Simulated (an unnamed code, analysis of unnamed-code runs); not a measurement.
# KPF6 (R-3): the host for defect calculations, part 3 of 3

Aim: the runs on the perfect crystal KPF6 (R-3) that a defect calculation needs first.

unnamed code; plane-wave PAW DFT, PBEsol; single point of the host's primitive cell on a dense mesh (the session's first sound run).

So far: Starting point; Primitive cell on a dense mesh; Self-consistent run; Defect free supercell relaxed from its symmetric sites.

**5. Defect free supercell relaxed from displaced atoms**

This step: plane-wave PAW DFT, PBEsol; relaxation of the defect-free supercell from random displacements, a test of the host's stability (unnamed code).

Input file pristine.rattled/input.yaml:

```yaml
crystal:
  lattice:
    - [10.9588284095, 6.3270825322, 0.0]
    - [-10.9588284095, 6.3270825322, 0.0]
    - [0.0, 0.0, 14.1521741386]
  atoms:
    - { symbol: K, position: [0.0, 0.0, 0.25] }
    - { symbol: K, position: [0.0, 0.3333333333, 0.4166666666] }
    - { symbol: K, position: [0.0, 0.6666666667, 0.0833333334] }
    - { symbol: K, position: [0.3333333333, 0.0, 0.4166666666] }
    - { symbol: K, position: [0.3333333333, 0.3333333333, 0.0833333334] }
    - { symbol: K, position: [0.3333333333, 0.6666666667, 0.25] }
    - { symbol: K, position: [0.6666666667, 0.0, 0.0833333334] }
    - { symbol: K, position: [0.6666666667, 0.3333333333, 0.25] }
    - { symbol: K, position: [0.6666666667, 0.6666666667, 0.4166666666] }
    - { symbol: P, position: [0.0, 0.0, 0.0] }
    - { symbol: P, position: [0.0, 0.3333333333, 0.1666666666] }
    - { symbol: P, position: [0.0, 0.6666666667, 0.3333333334] }
    - { symbol: P, position: [0.3333333333, 0.0, 0.1666666666] }
    - { symbol: P, position: [0.3333333333, 0.3333333333, 0.3333333334] }
    - { symbol: P, position: [0.3333333333, 0.6666666667, 0.0] }
    - { symbol: P, position: [0.6666666667, 0.0, 0.3333333334] }
    - { symbol: P, position: [0.6666666667, 0.3333333333, 0.0] }
    - { symbol: P, position: [0.6666666667, 0.6666666667, 0.1666666666] }
    - { symbol: F, position: [0.0073850852, 0.2327303257, 0.233477605] }
    - { symbol: F, position: [0.0073850852, 0.5660636591, 0.4001442716] }
    - { symbol: F, position: [0.0073850852, 0.8993969924, 0.0668109383] }
    - { symbol: F, position: [0.3407184185, 0.2327303257, 0.4001442716] }
    - { symbol: F, position: [0.3407184185, 0.5660636591, 0.0668109383] }
    - { symbol: F, position: [0.3407184185, 0.8993969924, 0.233477605] }
    - { symbol: F, position: [0.6740517518, 0.2327303257, 0.0668109383] }
    - { symbol: F, position: [0.6740517518, 0.5660636591, 0.233477605] }
    - { symbol: F, position: [0.6740517518, 0.8993969924, 0.4001442716] }
    - { symbol: F, position: [0.1006030076, 0.1079880928, 0.0668109383] }
    - { symbol: F, position: [0.1006030076, 0.4413214261, 0.233477605] }
    - { symbol: F, position: [0.1006030076, 0.7746547594, 0.4001442716] }
[... 108 atom lines left out ...]
    - { symbol: F, position: [0.5586785739, 0.3259482482, 0.5668109383] }
    - { symbol: F, position: [0.5586785739, 0.6592815815, 0.733477605] }
    - { symbol: F, position: [0.5586785739, 0.9926149148, 0.9001442716] }
    - { symbol: F, position: [0.8920119072, 0.3259482482, 0.733477605] }
    - { symbol: F, position: [0.8920119072, 0.6592815815, 0.9001442716] }
    - { symbol: F, position: [0.8920119072, 0.9926149148, 0.5668109383] }
basis:
  ecutwfc: 420
  xc_grid: 2
hamiltonian:
  xc: pbesol
kpoints:
  mp_grid: { grid: [1, 1, 1] }
scf:
  occupations: { method: fermi_dirac, width: 0.01 }
  max_iter: 80
output:
  forces: true
relax:
  f_tol: 0.01
  max_steps: 120
  random_displacement: { amplitude: 0.08, seed: 57 }
checkpoint:
  write: "../pristine.rattled.run"
  compress: false
  write_wavefunctions: false
  write_every: 100000
```

Command:

```
$ dft run input.yaml --threads 4 --pin off --max-ram 15073MiB --backend cpu --events-out ev --progress --plain --runs-dir out
```

Numbers of over 12 decimals in the logs are rounded to 6 here.

Log:

```text
[...]
Crystal: 144 atoms, lattice volume = 1962.550 Å³
Basis set: ecut = 420 eV, 38339 PW (Γ), exchange–correlation on 180×180×192 points (8 copies of the dense FFT grid, shifted against one another)
Bands: 648, of which v1, the nominal top of the filled ones, is band 504 counted from 1 (503 counted from 0)
Symmetry: 1 space group operations
k-points: 1
[...]
SCF iter   1: F=—  HF=-127157.877905 eV  |F-HF|=—  |Δ(HF+E_count)|=         —  Δρ=1.23e-2  dr2=1.71e0  ethr=1.77e-3  ⟨swp⟩=7.0  Hψ=3063  notcnv=0  defer=121
[...]
SCF iter   8: F=-127157.347470 eV  HF=-127157.347470 eV  |F-HF|=1.43e-8  |Δ(HF+E_count)|=   9.13e-7  Δρ=4.37e-6  dr2=2.89e-7  ethr=2.48e-10  ⟨swp⟩=5.0  Hψ=1790  notcnv=0
SCF 1 converged in 8 iterations: F = -127157.347470 eV  dr2 = 2.89e-7
[...]
relax step   1: F+E_penalty+E_count = -127157.34747008 eV  Δ(F+E_penalty+E_count) = +0.000e0 eV  max|allowed force component| = 6.680e0 eV/Å  Δτ_max = 0.0000 Å  (8 SCF iters, dr2 threshold 2.50e-6 eV, accepted)
[... the SCF cycles and remarks between the steps are left out from here to the last step ...]
relax step   2: F+E_penalty+E_count = -127161.22063428 eV  Δ(F+E_penalty+E_count) = -3.873e0 eV  max|allowed force component| = 4.681e0 eV/Å  Δτ_max = 0.1950 Å  (7 SCF iters, dr2 threshold 1.00e-4 eV, accepted)
relax step   3: F+E_penalty+E_count = -127164.48543663 eV  Δ(F+E_penalty+E_count) = -3.265e0 eV  max|allowed force component| = 2.002e-1 eV/Å  Δτ_max = 0.1838 Å  (7 SCF iters, dr2 threshold 1.00e-4 eV, accepted)
relax step   4: F+E_penalty+E_count = -127164.52655148 eV  Δ(F+E_penalty+E_count) = -4.111e-2 eV  max|allowed force component| = 7.601e-3 eV/Å  Δτ_max = 0.0605 Å  (7 SCF iters, dr2 threshold 2.50e-6 eV, accepted)
relax step   5: F+E_penalty+E_count = -127164.52655200 eV  Δ(F+E_penalty+E_count) = -5.157e-7 eV  max|allowed force component| = 7.616e-3 eV/Å  Δτ_max = 0.0000 Å  (4 SCF iters, accepted)
relax step   6: F+E_penalty+E_count = -127164.52943791 eV  Δ(F+E_penalty+E_count) = -2.886e-3 eV  max|allowed force component| = 2.625e-2 eV/Å  Δτ_max = 0.0282 Å  (8 SCF iters, accepted)
relax step   7: F+E_penalty+E_count = -127164.52983894 eV  Δ(F+E_penalty+E_count) = -4.010e-4 eV  max|allowed force component| = 2.184e-2 eV/Å  Δτ_max = 0.0102 Å  (6 SCF iters, dr2 threshold 6.89e-7 eV, accepted)
relax step   8: F+E_penalty+E_count = -127164.53006251 eV  Δ(F+E_penalty+E_count) = -2.236e-4 eV  max|allowed force component| = 7.148e-3 eV/Å  Δτ_max = 0.0056 Å  (6 SCF iters, dr2 threshold 3.30e-7 eV, accepted)
[...]
SCF iter   3: F=-127164.530063 eV  HF=-127164.530063 eV  |F-HF|=2.11e-9  |Δ(HF+E_count)|=   2.60e-9  Δρ=4.34e-7  dr2=3.72e-9  ethr=1.00e-12  ⟨swp⟩=1.0  Hψ=1557  notcnv=0
SCF 9 converged in 3 iterations: F = -127164.530063 eV  dr2 = 3.72e-9
relax step   9: F+E_penalty+E_count = -127164.53006253 eV  Δ(F+E_penalty+E_count) = -2.756e-8 eV  max|allowed force component| = 7.161e-3 eV/Å  Δτ_max = 0.0000 Å  (3 SCF iters, accepted)
SCF converged after 3 iterations
Free energy (F): -127164.530063 eV
[...]
Internal energy: -127164.530063 eV  (E = F + TS)
E sigma→0 (E₀):  -127164.530063 eV
Fermi energy:    4.117598 eV
[...]
--- Forces (eV/Å), atoms counted from 1 ---
  atom   1  K     -0.00009115     0.00001775     0.00025440
  atom   2  K      0.00020684    -0.00000671    -0.00127322
  atom   3  K     -0.00035390    -0.00025840     0.00170448
  atom   4  K     -0.00012407     0.00006779    -0.00134229
  atom   5  K     -0.00011748     0.00034108     0.00037958
  atom   6  K      0.00023388    -0.00002963     0.00059361
  atom   7  K      0.00022237    -0.00003509     0.00076197
  atom   8  K      0.00010971    -0.00014302    -0.00035679
  atom   9  K     -0.00016263     0.00004529     0.00033634
  atom  10  P     -0.00100053    -0.00047017     0.00654392
  atom  11  P      0.00026877    -0.00065043     0.00409219
  atom  12  P      0.00052473     0.00028951    -0.00197874
  atom  13  P      0.00056785     0.00061227     0.00435233
  atom  14  P     -0.00054392    -0.00072972    -0.00245217
  atom  15  P      0.00064563     0.00040752     0.00671281
  atom  16  P      0.00056044    -0.00002692    -0.00106424
  atom  17  P     -0.00021534     0.00001565     0.00539081
  atom  18  P      0.00044605    -0.00045601     0.00437618
  atom  19  F     -0.00085448     0.00088289    -0.00189771
  atom  20  F      0.00076574    -0.00086339     0.00011671
  atom  21  F     -0.00050316     0.00045509    -0.00070679
  atom  22  F      0.00065138    -0.00046923    -0.00000444
  atom  23  F      0.00000822     0.00042576    -0.00082700
  atom  24  F     -0.00041226    -0.00002385    -0.00111292
  atom  25  F     -0.00147143     0.00108864    -0.00186203
  atom  26  F      0.00047689    -0.00014026    -0.00135416
  atom  27  F     -0.00029352     0.00001688    -0.00130944
  atom  28  F      0.00007219    -0.00061279    -0.00054302
  atom  29  F     -0.00016525    -0.00202524    -0.00256657
  atom  30  F      0.00039175     0.00054099    -0.00076455
  atom  31  F     -0.00016477     0.00109848    -0.00006242
  atom  32  F      0.00018630     0.00071213     0.00002544
  atom  33  F     -0.00059662    -0.00058248    -0.00078813
  atom  34  F     -0.00065799     0.00101496    -0.00015181
  atom  35  F     -0.00006055    -0.00200634    -0.00195858
  atom  36  F     -0.00019457    -0.00010311    -0.00148900
  atom  37  F     -0.00120882    -0.00003721     0.00197449
  atom  38  F      0.00021803     0.00006224     0.00034950
  atom  39  F     -0.00123108    -0.00001789     0.00153300
  atom  40  F      0.00003548    -0.00009790    -0.00006324
[...]
atom 133  F      0.00011337     0.00029277    -0.00123380
  atom 134  F     -0.00107563    -0.00004330    -0.00095263
  atom 135  F      0.00041167    -0.00036766    -0.00123026
  atom 136  F      0.00210093     0.00119724    -0.00055604
  atom 137  F     -0.00086612    -0.00046015     0.00076915
  atom 138  F     -0.00110599    -0.00137394     0.00163724
  atom 139  F     -0.00166719    -0.00096975     0.00196506
  atom 140  F      0.00185604     0.00166874    -0.00073480
  atom 141  F      0.00078712     0.00087695    -0.00043037
  atom 142  F     -0.00066859    -0.00069643     0.00252724
  atom 143  F     -0.00005508    -0.00015183     0.00063939
  atom 144  F      0.00062385    -0.00027914     0.00015072
  max |Σ_I F_I| component: 1.38e-5 eV/Å
--- Relaxed structure (9 steps of the walk, 9 accepted, 0 SCFs on fresh bases) ---
  F+E_penalty+E_count = -127164.53006253 eV   max|allowed force component| = 7.161e-3 eV/Å
  atoms:
    - { symbol: K, position: [-0.000333, -0.000134, 0.250119] }
    - { symbol: K, position: [-0.000311, 0.333232, 0.416828] }
    - { symbol: K, position: [-0.000210, 0.666549, 0.083449] }
    - { symbol: K, position: [0.332991, -0.000179, 0.416840] }
    - { symbol: K, position: [0.332969, 0.333170, 0.083451] }
    - { symbol: K, position: [0.333048, 0.666553, 0.250129] }
    - { symbol: K, position: [0.666316, -0.000110, 0.083434] }
    - { symbol: K, position: [0.666352, 0.333242, 0.250145] }
    - { symbol: K, position: [0.666371, 0.666548, 0.416787] }
    - { symbol: P, position: [-0.000346, -7.494636691086594e-5, 0.000111] }
    - { symbol: P, position: [-0.000343, 0.333249, 0.166801] }
    - { symbol: P, position: [-0.000242, 0.666537, 0.333493] }
    - { symbol: P, position: [0.332976, -0.000134, 0.166788] }
    - { symbol: P, position: [0.332978, 0.333192, 0.333443] }
    - { symbol: P, position: [0.333112, 0.666541, 0.000161] }
    - { symbol: P, position: [0.666337, -8.909396603140607e-5, 0.333454] }
    - { symbol: P, position: [0.666293, 0.333152, 0.000116] }
    - { symbol: P, position: [0.666450, 0.666530, 0.166811] }
    - { symbol: F, position: [0.007438, 0.232835, 0.233567] }
    - { symbol: F, position: [0.007606, 0.566212, 0.400317] }
    - { symbol: F, position: [0.007451, 0.899583, 0.066953] }
    - { symbol: F, position: [0.340797, 0.232820, 0.400224] }
    - { symbol: F, position: [0.340974, 0.566196, 0.066956] }
    - { symbol: F, position: [0.340832, 0.899531, 0.233598] }
    - { symbol: F, position: [0.674109, 0.232776, 0.066907] }
    - { symbol: F, position: [0.674280, 0.566221, 0.233677] }
    - { symbol: F, position: [0.674190, 0.899583, 0.400276] }
    - { symbol: F, position: [0.100027, 0.108122, 0.066894] }
    - { symbol: F, position: [0.100016, 0.441374, 0.233653] }
    - { symbol: F, position: [0.100073, 0.774731, 0.400309] }
    - { symbol: F, position: [0.433321, 0.108052, 0.233585] }
    - { symbol: F, position: [0.433321, 0.441348, 0.400264] }
    - { symbol: F, position: [0.433484, 0.774725, 0.066962] }
    - { symbol: F, position: [0.766720, 0.108106, 0.400223] }
    - { symbol: F, position: [0.766626, 0.441313, 0.066954] }
    - { symbol: F, position: [0.766783, 0.774746, 0.233610] }
    - { symbol: F, position: [0.107791, 0.007621, 0.433324] }
    - { symbol: F, position: [0.107836, 0.341094, 0.099987] }
    - { symbol: F, position: [0.107966, 0.674384, 0.266705] }
    - { symbol: F, position: [0.441151, 0.007701, 0.099972] }
    - { symbol: F, position: [0.441152, 0.341035, 0.266626] }
    - { symbol: F, position: [0.441285, 0.674393, 0.433321] }
    - { symbol: F, position: [0.774479, 0.007706, 0.266618] }
    - { symbol: F, position: [0.774525, 0.341084, 0.433315] }
    - { symbol: F, position: [0.774647, 0.674340, 0.100044] }
    - { symbol: F, position: [0.232629, 0.225038, 0.266611] }
    - { symbol: F, position: [0.232757, 0.558354, 0.433333] }
    - { symbol: F, position: [0.232628, 0.891680, 0.099996] }
    - { symbol: F, position: [0.565991, 0.225096, 0.433268] }
    - { symbol: F, position: [0.566122, 0.558307, 0.100027] }
    - { symbol: F, position: [0.565956, 0.891712, 0.266682] }
    - { symbol: F, position: [0.899300, 0.225123, 0.099953] }
    - { symbol: F, position: [0.899443, 0.558340, 0.266678] }
    - { symbol: F, position: [0.899260, 0.891621, 0.433348] }
    - { symbol: F, position: [0.325121, 0.100200, 0.099983] }
    - { symbol: F, position: [0.325159, 0.433564, 0.266654] }
    - { symbol: F, position: [0.325248, 0.766887, 0.433302] }
    - { symbol: F, position: [0.658478, 0.100235, 0.266630] }
[...]
- { symbol: K, position: [-0.000376, -0.000158, 0.750141] }
    - { symbol: K, position: [-0.000368, 0.333189, 0.916783] }
    - { symbol: K, position: [-0.000347, 0.666501, 0.583520] }
    - { symbol: K, position: [0.333000, -9.459833878297519e-5, 0.916771] }
    - { symbol: K, position: [0.333002, 0.333156, 0.583455] }
    - { symbol: K, position: [0.333021, 0.666506, 0.750155] }
    - { symbol: K, position: [0.666356, -0.000130, 0.583476] }
    - { symbol: K, position: [0.666307, 0.333181, 0.750127] }
    - { symbol: K, position: [0.666386, 0.666488, 0.916818] }
    - { symbol: P, position: [-0.000374, -0.000167, 0.500135] }
    - { symbol: P, position: [-0.000309, 0.333182, 0.666780] }
    - { symbol: P, position: [-0.000303, 0.666488, 0.833501] }
    - { symbol: P, position: [0.332938, -0.000168, 0.666819] }
    - { symbol: P, position: [0.333026, 0.333228, 0.833448] }
    - { symbol: P, position: [0.333100, 0.666560, 0.500135] }
    - { symbol: P, position: [0.666288, -0.000156, 0.833438] }
    - { symbol: P, position: [0.666331, 0.333201, 0.500134] }
    - { symbol: P, position: [0.666369, 0.666510, 0.666812] }
[...]
- { symbol: F, position: [0.991851, 0.100267, 0.933278] }
    - { symbol: F, position: [0.991951, 0.433604, 0.600004] }
    - { symbol: F, position: [0.991818, 0.766810, 0.766698] }
    - { symbol: F, position: [0.224803, 0.325373, 0.900221] }
    - { symbol: F, position: [0.224918, 0.658720, 0.566933] }
    - { symbol: F, position: [0.224786, 0.992050, 0.733622] }
    - { symbol: F, position: [0.558138, 0.325322, 0.566938] }
    - { symbol: F, position: [0.558169, 0.658627, 0.733626] }
    - { symbol: F, position: [0.558112, 0.992010, 0.900253] }
    - { symbol: F, position: [0.891495, 0.325355, 0.733550] }
    - { symbol: F, position: [0.891534, 0.658658, 0.900328] }
    - { symbol: F, position: [0.891457, 0.992044, 0.566931] }
```

It took 4.8 min on 4 threads of Arm Neoverse V1, shared host; peak memory 3.3 GiB; 19 min of CPU time.

Step by step:

| step | energy less that of the first step (eV) | largest force component (eV/Å) |
| --- | --- | --- |
| 1 | 0.0000 | 6.6796 |
| 2 | -3.8732 | 4.6810 |
| 3 | -7.1380 | 0.2002 |
| 4 | -7.1791 | 0.0076 |
| 5 | -7.1791 | 0.0076 |
| 6 | -7.1820 | 0.0263 |
| 7 | -7.1824 | 0.0218 |
| 8 | -7.1826 | 0.0071 |
| 9 | -7.1826 | 0.0072 |

The relaxation ends 50 meV an atom lower than the displaced start, with a largest force component of 0.0072 eV/Å.

**6. What came out**

| Quantity | Value |
| --- | --- |
| supercell relaxed in its symmetry less the displaced and relaxed one | 0.000 eV |
| energy an atom at the zone centre alone less that on the dense mesh | 0.000 eV |

What this shows: Step 5: The energy fell by 7.183 eV from the randomly displaced start; against the sites as typed, F50 ends farthest off, by 0.01 Å, once the mean shift is taken out. The displaced cell ends within 0.01 eV of the symmetric one relaxed in its symmetry, so no lower structure shows in this supercell. All at zero temperature.

[Logs are printed without paths, hosts, clocks, repeated set-up lines and the standing remarks that a program may print on its own settings, such as how far it seeks lower states.]

[Hosts, paths, dates, database ids (printed as entryN), source tags and the programs' standing remarks are cut or masked in the printed files.]

[Runs of the host that timed out are not shown.]

[For some hosts the program warned that the k-mesh of the response run may be too coarse for force constants and the static dielectric constant; such warnings are not always shown.]
